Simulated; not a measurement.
**Rb2PtF6 (P-3m1): the host for defect calculations**

Before any defect goes in: Rb2PtF6 (P-3m1) at rest, and how it screens a charge.

Main program and level: unnamed code; plane-wave PAW DFPT, PBEsol; dielectric tensors, Born charges and zone-centre modes of the host; PAW set soft_1, in the first sound run; inputs show where later runs differ.

### 1. The starting structure

The structure is trigonal, space group P-3m1 (No. 164). The conventional cell has a = 5.948 Å, b = 5.948 Å, c = 4.812 Å, α = 90.00°, β = 90.00°, γ = 120.00°. Rb has 12 F at 2.99 to 3.02 Å nearest. Nearest to Pt lie 6 F at 1.95 Å. F has 1 Pt at 1.95 Å and 4 Rb at 2.99 to 3.02 Å nearest. Farther neighbours and most contacts between anions are not listed.

### 2. Dielectric tensors of the host

The response to a uniform electric field gives the electronic dielectric tensor.

eps/input.yaml reads:

```yaml
crystal:
  lattice:
    - [5.9478023096, -2.9e-08, 0.0]
    - [-2.9739011297, 5.1509479113, 0.0]
    - [0.0, 0.0, 4.81179522]
  atoms:
    - { symbol: Rb, position: [0.3333333333, 0.6666666667, 0.715129155] }
    - { symbol: Rb, position: [0.6666666667, 0.3333333333, 0.284870845] }
    - { symbol: Pt, position: [0.0, 0.0, 0.0] }
    - { symbol: F, position: [0.8410531738, 0.1589468262, 0.7808825964] }
    - { symbol: F, position: [0.8410531738, 0.6821063476, 0.7808825964] }
    - { symbol: F, position: [0.3178936524, 0.1589468262, 0.7808825964] }
    - { symbol: F, position: [0.1589468262, 0.8410531738, 0.2191174036] }
    - { symbol: F, position: [0.1589468262, 0.3178936524, 0.2191174036] }
    - { symbol: F, position: [0.6821063476, 0.8410531738, 0.2191174036] }
basis:
  ecutwfc: 420
hamiltonian:
  xc: pbesol
  pseudopotentials: { kind: paw, paw: { folder: soft_1 }, xc_functional: pbe }
kpoints:
  mp_grid: { grid: [5, 5, 5] }
scf:
  occupations: { method: fixed }
  max_iter: 100
phonons:
  method: dfpt
  dielectric: true
  rigid_motions: translations
```

The run is started by

```sh
$ dft run input.yaml --threads 8 --pin off --max-ram 17899MiB --backend cpu --events-out ev --progress --plain --runs-dir out
```

Numbers of over 12 decimals in the logs are rounded to 6 here.

What it wrote:

```text
[... repeated set-up lines and file paths are left out, and long positions are rounded to six places ...]
Engine: dft, aarch64-unknown-linux-gnu
Pseudopotentials: kind: paw
Pseudopotential: Rb, paw, valence charge 9, recommended cutoff 420 eV (normal), soft_1/Rb.paw
Pseudopotential: Pt, paw, valence charge 18, recommended cutoff 420 eV (normal), soft_1/Pt.paw
Pseudopotential: F, paw, valence charge 7, recommended cutoff 420 eV (normal), soft_1/F.paw
Functional definition: PBEsol
  exchange = pbesol_x
  correlation = pbesol_c
Crystal: 9 atoms, lattice volume = 147.418 Å³
Basis set: ecut = 420 eV, 2837 PW (Γ), exchange–correlation on 80×80×72 points (8 copies of the dense FFT grid, shifted against one another)
Bands: 48, of which v1, the nominal top of the filled ones, is band 39 counted from 1 (38 counted from 0)
Symmetry: 12 space group operations
k-points: 63 of 125 (irreducible under 1 space group operation, time reversal used)
Non-local potential: Rb, projectors of the file, l = 0: 3, l = 1: 2, l = 2: 2
Non-local potential: Pt, projectors of the file, l = 0: 3, l = 1: 2, l = 2: 2, l = 3: 1
Non-local potential: F, projectors of the file, l = 0: 2, l = 1: 2, l = 2: 1
PAW form: soft (Blöchl's): semilocal exchange-correlation on the pseudo side does not see the compensation charge
PAW frozen core: Rb, regenerated for the run's functional, and the local potential with it (the file was generated under x = pbe(κ = 0.804, μ = 0.219515), c = pbe(β = 0.066725))
PAW frozen core: Pt, regenerated for the run's functional, and the local potential with it (the file was generated under x = pbe(κ = 0.804, μ = 0.219515), c = pbe(β = 0.066725))
PAW frozen core: F, regenerated for the run's functional, and the local potential with it (the file was generated under x = pbe(κ = 0.804, μ = 0.219515), c = pbe(β = 0.066725))
PAW one-centre angular grid: Rb, 110 points (default); XC on 64 Gauss nodes
PAW one-centre angular grid: Pt, 590 points (default); XC on 64 Gauss nodes
PAW one-centre angular grid: F, 110 points (default); XC on 64 Gauss nodes
Initial density: superposition of atomic densities (chi_scale 0.1, normalization cell, long waves kept (reshape's long-wave potential 0.02 eV rms))
Initial wavefunctions: pseudopotential atomic-orbital guess
Functional: x = pbesol(κ = 0.804, μ = 0.123457), c = pbesol(β = 0.046)
SCF iter   1: F=—  HF=-23632.287038 eV  |F-HF|=—  |Δ(HF+E_count)|=         —  Δρ=1.38e-1  dr2=2.18e1  ethr=3.10e-3  ⟨swp⟩=4.0  Hψ=10101  notcnv=0  defer=408
preconditioner: auto → Resta (q_TF=auto, 2.454 Å⁻¹)  ε∞=4.3  [insulator: Δε(μ)=2.653 eV  Ē_g=13.607 eV  n_scr=32 (ndim 8)  ℏωp=24.8 eV  f_vac=0.010  ε∞_Penn≈4.3]
SCF iter   2: F=—  HF=-23626.407914 eV  |F-HF|=—  |Δ(HF+E_count)|=    5.88e0  Δρ=5.48e-2  dr2=4.53e0  ethr=3.10e-3  ⟨swp⟩=3.1  Hψ=6828  notcnv=0  defer=440
SCF iter   3: F=—  HF=-23625.351791 eV  |F-HF|=—  |Δ(HF+E_count)|=    1.06e0  Δρ=2.51e-2  dr2=1.22e0  ethr=3.10e-3  ⟨swp⟩=2.0  Hψ=4711  notcnv=0  defer=441
SCF iter   4: F=—  HF=-23624.948624 eV  |F-HF|=—  |Δ(HF+E_count)|=   4.03e-1  Δρ=1.11e-2  dr2=3.53e-1  ethr=1.57e-3  ⟨swp⟩=2.1  Hψ=5262  notcnv=0  defer=441
SCF iter   5: F=—  HF=-23624.816574 eV  |F-HF|=—  |Δ(HF+E_count)|=   1.32e-1  Δρ=3.11e-3  dr2=2.90e-2  ethr=4.53e-4  ⟨swp⟩=2.1  Hψ=4688  notcnv=0  defer=441
SCF iter   6: F=—  HF=-23624.807850 eV  |F-HF|=—  |Δ(HF+E_count)|=   8.72e-3  Δρ=5.84e-4  dr2=1.05e-3  ethr=3.71e-5  ⟨swp⟩=2.0  Hψ=4682  notcnv=0  defer=441
SCF iter   7: F=—  HF=-23624.808328 eV  |F-HF|=—  |Δ(HF+E_count)|=   4.78e-4  Δρ=1.38e-4  dr2=5.38e-5  ethr=1.34e-6  ⟨swp⟩=2.0  Hψ=4198  notcnv=0  defer=441
SCF iter   8: F=—  HF=-23624.808402 eV  |F-HF|=—  |Δ(HF+E_count)|=   7.43e-5  Δρ=3.91e-5  dr2=3.34e-6  ethr=6.89e-8  ⟨swp⟩=2.0  Hψ=5514  notcnv=0  defer=441
SCF iter   9: F=—  HF=-23624.808410 eV  |F-HF|=—  |Δ(HF+E_count)|=   7.48e-6  Δρ=7.41e-6  dr2=9.35e-8  ethr=4.28e-9  ⟨swp⟩=2.0  Hψ=4629  notcnv=0  defer=436
SCF iter  10: F=—  HF=-23624.808410 eV  |F-HF|=—  |Δ(HF+E_count)|=   1.54e-7  Δρ=1.35e-6  dr2=2.84e-9  ethr=1.20e-10  ⟨swp⟩=2.0  Hψ=4761  notcnv=0  defer=436
SCF iter  11: F=—  HF=-23624.808410 eV  |F-HF|=—  |Δ(HF+E_count)|=   4.12e-9  Δρ=4.62e-7  dr2=3.34e-10  ethr=3.64e-12  ⟨swp⟩=2.0  Hψ=5035  notcnv=0  defer=436
SCF iter  12: F=—  HF=-23624.808410 eV  |F-HF|=—  |Δ(HF+E_count)|=  2.91e-10  Δρ=3.38e-7  dr2=1.31e-10  ethr=1.00e-12  ⟨swp⟩=16.4  Hψ=21683  notcnv=0
SCF iter  13: F=-23624.808410 eV  HF=-23624.808410 eV  |F-HF|=0.00e0  |Δ(HF+E_count)|=  2.18e-11  Δρ=7.55e-8  dr2=7.58e-12  ethr=1.00e-12  ⟨swp⟩=6.0  Hψ=14509  notcnv=0
SCF 1 converged in 13 iterations: F = -23624.808410 eV  dr2 = 7.58e-12
  greatest PAW one-centre occupation: 1.000 electrons in one spin orbital (limit 2), on the Pt atom at site 2 (counted from 0), in its partial waves of l = 0
NSCF: frozen V_eff on 9 k-points
DFPT response loops at Γ: preconditioner auto → Resta (q_TF=auto, 2.454 Å⁻¹)  ε∞=4.7 (no band partly filled); β = 1.00, the filter's whole step (`scf.mixing.beta` (0.50) is not read by the response loops at its default; [...]
SCF converged after 13 iterations
Free energy (F): -23624.808410 eV
Harris-Foulkes:  -23624.808410 eV  (|F-HF|=0.00e0)
Internal energy: -23624.808410 eV  (E = F + TS)
E sigma→0 (E₀):  -23624.808410 eV
Fermi energy:    4.241045 eV
--- Per-component energies (eV) ---
  E_band       = -774.992946
  E_kinetic    = 2134.181793
  E_local      = -8244.069705  (includes V_loc(G=0)·N_el)
  E_nonlocal   = 1109.483100
  E_hartree    = 3085.209633
  E_xc         = -929.441937
  E_vxc        = -1112.330600  (∫ρ·V_xc dr)
  E_paw        = -15677.628293  (= ΣΔE_a)
  E_vpaw       = -832.682281  (= ΣTr[D̂ρ^β])
  E_aug_tail   = 0.005464  (compensation charges beyond the density's cutoff)
  E_ewald      = -5103.337495
  E_core_change = 0.789030  (= ΣΔE_core)
  E_smearing   = -0.000000  (= −TS)
  E_closure    = 0.000000  (closes the sum)
  Σ components = -23624.808410   (vs F -23624.808410, Δ=0.00e0)
--- Band table (eV; the first three rows and the last of 63) ---
  k-point 0: bands = ["-94.7819", "-48.9080", "-48.9080", "-48.7349", [... 40 left out ...] "13.5363", "13.5925", "13.5925", "13.9579"]
  k-point 1: bands = ["-94.7819", "-48.9080", "-48.9080", "-48.7349", [... 40 left out ...] "12.9012", "13.5629", "13.5629", "14.7419"]
  [... further k-points left out ...]
--- Phonons (Γ-DFPT): 6 representative perturbations + reference, on 63 of 125 k-points (Σ response iterations 24) ---
  k mesh reduced under 1 symmetry operation, with k and −k counted as one. Each operation leaves every solved perturbation unchanged. A smaller set is not considered because the run solves the response to a homogeneous field
  ASR residual: 8.028e-5 → 0.000e0 eV/Å²; symmetrization residual: 6.049e-6 eV/Å²
  ASR residual per site (eV/Å²): 1.27e-5 1.27e-5 8.03e-5 4.33e-5 4.37e-5 4.33e-5 4.33e-5 4.37e-5 4.33e-5
  Γ frequencies (cm⁻¹): 0.00 0.00 0.00 63.00 66.47 76.03 78.77 78.77 81.71 81.71 84.13 84.13 195.48 195.48 204.16 232.17 232.17 245.17 247.68 267.43 267.43 555.91 555.91 556.04 556.04 558.25 576.41
  ε∞ (high-frequency dielectric tensor):
        2.491842    -0.000000     0.000000
        0.000000     2.491842     0.000000
       -0.000000    -0.000000     2.363361
  ε⁰ (static dielectric tensor: ions relaxed, cell fixed):
        6.363834    -0.000000     0.000000
       -0.000000     6.363834    -0.000000
        0.000000    -0.000000     7.279409
  ε⁰ − ε∞ (ionic part):
        3.871991    -0.000000     0.000000
       -0.000000     3.871991    -0.000000
        0.000000    -0.000000     4.916047
  softest optical mode at Γ: 63.00 cm⁻¹; the repairs (sum rule, projections) moved no ω² at Γ by more than (1.74 cm⁻¹)²
  Born effective charges Z* (e; rows j = field, columns β = displacement):
    site 0:
         1.35852   -0.00000   -0.00000
        -0.00000    1.35852   -0.00000
         0.00000    0.00000    1.25280
    site 1:
         1.35852   -0.00000   -0.00000
        -0.00000    1.35852   -0.00000
         0.00000    0.00000    1.25280
    site 2:
         2.74760   -0.00000   -0.00000
        -0.00000    2.74760   -0.00000
         0.00000    0.00000    2.34790
    site 3:
        -1.09208    0.31403   -0.44104
         0.31403   -0.72947    0.25463
        -0.42646    0.24621   -0.80892
    site 4:
        -0.54817   -0.00000   -0.00000
        -0.00000   -1.27338   -0.50927
        -0.00000   -0.49243   -0.80892
    site 5:
        -1.09208   -0.31403    0.44104
        -0.31403   -0.72947    0.25463
         0.42646    0.24621   -0.80892
    site 6:
        -1.09208    0.31403   -0.44104
         0.31403   -0.72947    0.25463
        -0.42646    0.24621   -0.80892
    site 7:
        -0.54817   -0.00000   -0.00000
        -0.00000   -1.27338   -0.50927
        -0.00000   -0.49243   -0.80892
    site 8:
        -1.09208   -0.31403    0.44104
        -0.31403   -0.72947    0.25463
         0.42646    0.24621   -0.80892
  Z* charge neutrality: 1.676e-5 e pre-enforcement
  k-mesh period / interband length: 24.1 Å / 0.88 Å = 27.24 at k = (0.0000, 0.0000, 0.0000), direct gap 3.125 eV — 14 or more, which is no proof of convergence
  optical modes at Γ without the LO–TO term, one row a degenerate level:
      ω (cm⁻¹)  modes    IR ((D/Å)²/amu)
         63.00      1             1.2329
         66.47      1             0.0000
         76.03      1             0.0000
         78.77      2             0.0000
[...]
optical modes at Γ + LO–TO along q̂ = [1.0000, 0.0000, 0.0000]:
      ω (cm⁻¹)  modes    IR ((D/Å)²/amu)
[...]
optical modes at Γ + LO–TO along q̂ = [0.0000, 1.0000, 0.0000]:
      ω (cm⁻¹)  modes    IR ((D/Å)²/amu)
[...]
optical modes at Γ + LO–TO along q̂ = [0.0000, 0.0000, 1.0000]:
      ω (cm⁻¹)  modes    IR ((D/Å)²/amu)
[...]
84.13      2             0.0000
        101.43      1             0.8563
        195.48      2             0.0000
        204.16      1             0.0000
        232.17      2             0.0667
        247.68      1             0.0000
        251.74      1             0.5149
        267.43      2             1.0740
        555.91      2            15.3989
        556.04      2             0.0000
        576.41      1             0.0000
        592.66      1             6.6625
```

Run time: 2.4 min. Hardware: 8 threads of Arm Neoverse N1, shared host; peak memory 2.1 GiB; 18 min of CPU time.

The column dr2 measures how far the density is from self-consistency, as an energy; F and HF (Harris–Foulkes) agree once it is small.

Electronic dielectric tensor:

```
2.49 0.00 0.00
0.00 2.49 0.00
0.00 0.00 2.36
```

Static dielectric tensor:

```
6.36 0.00 0.00
0.00 6.36 0.00
0.00 0.00 7.28
```

The principal values of the electronic dielectric tensor are 2.36, 2.49 and 2.49. The principal values of the static dielectric tensor are 6.36, 6.36 and 7.28.

(Continued in part 2 of 3.)

[Logs are printed without paths, hosts, clocks, repeated set-up lines and the standing remarks that a program may print on its own settings, such as how far it seeks lower states.]

[Hosts, paths, dates, database ids (printed as entryN), source tags and the programs' standing remarks are cut or masked in the printed files.]

[Runs of the host that timed out are not shown.]

[For some hosts the program warned that the k-mesh of the response run may be too coarse for force constants and the static dielectric constant; such warnings are not always shown.]
